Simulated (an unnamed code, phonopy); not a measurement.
# ZnO (zincite): zero-point energy against volume, fitted and tested on a withheld row

System: ZnO (zincite), 2 Zn and 2 O in the cell, space group P6_3mc. From the study “ZnO (zincite, P6_3mc): a volume series of phonon spectra”.

Method: DFT LDA, scalar-relativistic, plane waves, PAW (unnamed code). Settings shared by all rows: cutoff 420 eV. The log warns that the k-mesh is coarse for the response calculation and asks for a check on a denser one.

The table, with one value held back:

```
volume (Å³/atom)  zero-point energy (meV/atom)
           10.99                        62.511
           11.16                        61.310
           11.33                             ?
            11.5                        58.958
           11.67                        57.812
          11.897                        56.324
```

Fit the rows given and predict the zero-point energy at volume = 11.33 Å³/atom.

**Law.** The zero-point energy is half the sum of ħω, so with a mean Grüneisen parameter its logarithm is a straight line in u = ln(V/11.5). In symbols, ln E_zp = c0 + c1 u, with zero-point energy in meV/atom.

**Fit.** Least squares on 5 rows: the means are -0.0053518 for u and 4.08326 for ln E_zp; the sums about the means are Sxx = 0.00418225 and Sxy = -0.00549281. So c1 = Sxy/Sxx = -1.31336 and c0 = 4.08326 − c1 × (-0.0053518) = 4.07623.

| volume (Å³/atom) | u | ln E_zp | computed | fit | computed − fit |
| --- | --- | --- | --- | --- | --- |
| 10.99 | -0.045361 | 4.1353 | 62.511 | 62.5399 | -0.0289 |
| 11.16 | -0.030011 | 4.1159 | 61.310 | 61.2917 | 0.0183 |
| 11.5 | 0 | 4.0768 | 58.958 | 58.9229 | 0.0351 |
| 11.67 | 0.014674 | 4.0572 | 57.812 | 57.7982 | 0.0138 |
| 11.897 | 0.033939 | 4.0311 | 56.324 | 56.3541 | -0.0301 |

The slope gives a mean γ = −c1 = 1.31, weighted by frequency.

**Prediction.** At volume = 11.33 Å³/atom, u = -0.014893, the fit gives ln E_zp = 4.0958, so the law predicts 60.0868 meV/atom. The computed value is 60.127 meV/atom, 0.0402 above the prediction (0.1 % of it). The row lies between fitted rows, so this is an interpolation.

Wall times in the study that this comes from, which may hold more runs than are used here (unnamed code, LDA, ZnO, 4 atoms, cutoff 420 eV), all on 4 threads of Arm Neoverse V2, shared host:

| run | k-mesh | q-mesh | runs | wall time |
| --- | --- | --- | --- | --- |
| SCF | 6×6×4 | – | 1 | 1.1 s |
| cell relaxation | 9×9×6 | – | 7 | 2.6 to 8.3 s each |
| DFPT phonons | 9×9×6 | 3×3×2 | 6 | 3.9 to 4.2 min each |

[Logs are printed without paths, hosts, clocks, repeated set-up lines and the standing remarks that a program may print on its own settings, such as how far it seeks lower states.]

[Hosts, paths, dates, database ids (printed as entryN), source tags and the programs' standing remarks are cut or masked in the printed files.]

[A step with changed settings may run another functional than the one named; its input shows which.]
